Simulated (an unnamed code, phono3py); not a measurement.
# SrCl2: kappa at 300 K against mesh points along each axis, fitted and tested on a withheld row

System: SrCl2, 1 Sr and 2 Cl in the cell, space group Fm-3m. Cell as run: a = 5.078, b = 5.078, c = 5.078 Å, angles 60.0, 60.0, 60.0°, 3 atoms. From the study “SrCl2 (Fm-3m): solver, mesh and scattering choices in phono3py”.

Method: DFT RPBE, scalar-relativistic, plane waves, PAW (phono3py 4.10.0). The last step of the mesh series (23 to 29) moves κ at 300 K by +1.7 %, while the coarsest mesh gives 53 % of the densest value. A measured thermal conductivity near room temperature is 2.3 W/m/K (arXiv:1611.05481); the calculated 0.918 W/m/K differs by -60 %. The relaxed cell is 9 % larger in volume than the database cell, which softens most phonons and usually lowers κ; no run here tested that.

The table, with one value held back:

| mesh points along each axis | kappa at 300 K (W/m/K) |
| --- | --- |
| 3 | 0.5366 |
| 5 | 0.7515 |
| 7 | 0.8496 |
| 11 | 0.9075 |
| 13 | 0.9326 |
| 17 | ? |
| 23 | 1.0010 |
| 29 | 1.0180 |

Q: Fit the rows given and predict the kappa at 300 K at mesh points along each axis = 17.

**Law.** Long-wave acoustic modes are sampled better as the mesh grows, and once it is fine enough the error, of either sign, shrinks roughly as 1/N, with N the points along one axis; the coarsest meshes are left out. In symbols, κ = c0 + c1 (10/N), with kappa at 300 K in W/m/K.

**Fit.** Least squares on 4 rows: the means are 0.614482 for 10/N and 0.964775 for the value; the sums about the means are Sxx = 0.215746 and Sxy = -0.0427146. So c1 = Sxy/Sxx = -0.197986 and c0 = 0.964775 − c1 × 0.614482 = 1.08643.

| mesh points along each axis | 10/N | computed | fit | computed − fit |
| --- | --- | --- | --- | --- |
| 11 | 0.90909 | 0.9075 | 0.90644 | 0.00106 |
| 13 | 0.76923 | 0.9326 | 0.93413 | -0.00153 |
| 23 | 0.43478 | 1.0010 | 1.00035 | 0.00065 |
| 29 | 0.34483 | 1.0180 | 1.01816 | -0.00016 |

The intercept, 1.09 W/(m K), estimates κ on an infinitely fine mesh; it is a rough extrapolation, since κ also wobbles from mesh to mesh.

**Prediction.** At mesh points along each axis = 17, 10/N = 0.58824, so the law predicts 0.96997 W/m/K. The computed value is 0.9652 W/m/K, 0.00477 below the prediction (0.5 % of it). The row lies between fitted rows, so this is an interpolation. The miss is 4.8 times the rms residual of the fit, 0.00099.

So the prediction fails: the law follows the fitted rows but not this one.

Measured cost of this study's runs, whether or not they are used above (RPBE, SrCl2), all on 4 threads of Arm Neoverse V1, shared host:

| program | run | atoms | k-mesh | cutoff | q-mesh | supercell | third-order supercell | dense mesh | runs | wall time |
| --- | --- | --- | --- | --- | --- | --- | --- | --- | --- | --- |
| unnamed code | SCF | 3 | 4×4×4 | 420 eV | – | – | – | – | 1 | 0.46 s |
| unnamed code | cell relaxation | 3 | 6×6×6 | 420 eV | – | – | – | – | 3 | 1.4 to 2.4 s each |
| unnamed code | DFPT phonons | 3 | 4×4×4 | 420 eV | 2×2×2 | – | – | – | 1 | 16 s |
| unnamed code | finite-displacement phonons and thermal conductivity | 3 in the unit cell | 4×4×4 | 420 eV | 4×4×4 | – | 2×2×2 | 15×15×15 | 1 | 5.4 min |
| phono3py | three-phonon scattering from given force constants | 3 in the unit cell | – | – | – | 4×4×4 | 2×2×2 | 15×15×15 | 2 | 8.6 to 11 s each |
| phono3py | three-phonon scattering from given force constants | 3 in the unit cell | – | – | – | 4×4×4 | 2×2×2 | 11×11×11 | 1 | 3 s |
| phono3py | three-phonon scattering from given force constants | 3 in the unit cell | – | – | – | 4×4×4 | 2×2×2 | 13×13×13 | 1 | 5.8 s |
| phono3py | three-phonon scattering from given force constants | 3 in the unit cell | – | – | – | 4×4×4 | 2×2×2 | 17×17×17 | 1 | 21 s |
| phono3py | three-phonon scattering from given force constants | 3 in the unit cell | – | – | – | 4×4×4 | 2×2×2 | 23×23×23 | 1 | 1.8 min |
| phono3py | three-phonon scattering from given force constants | 3 in the unit cell | – | – | – | 4×4×4 | 2×2×2 | 29×29×29 | 1 | 6.8 min |

[Hosts, paths, dates, database ids (printed as entryN), source tags and the programs' standing remarks are cut or masked in the printed files.]

[A step with changed settings may run another functional than the one named; its input shows which.]
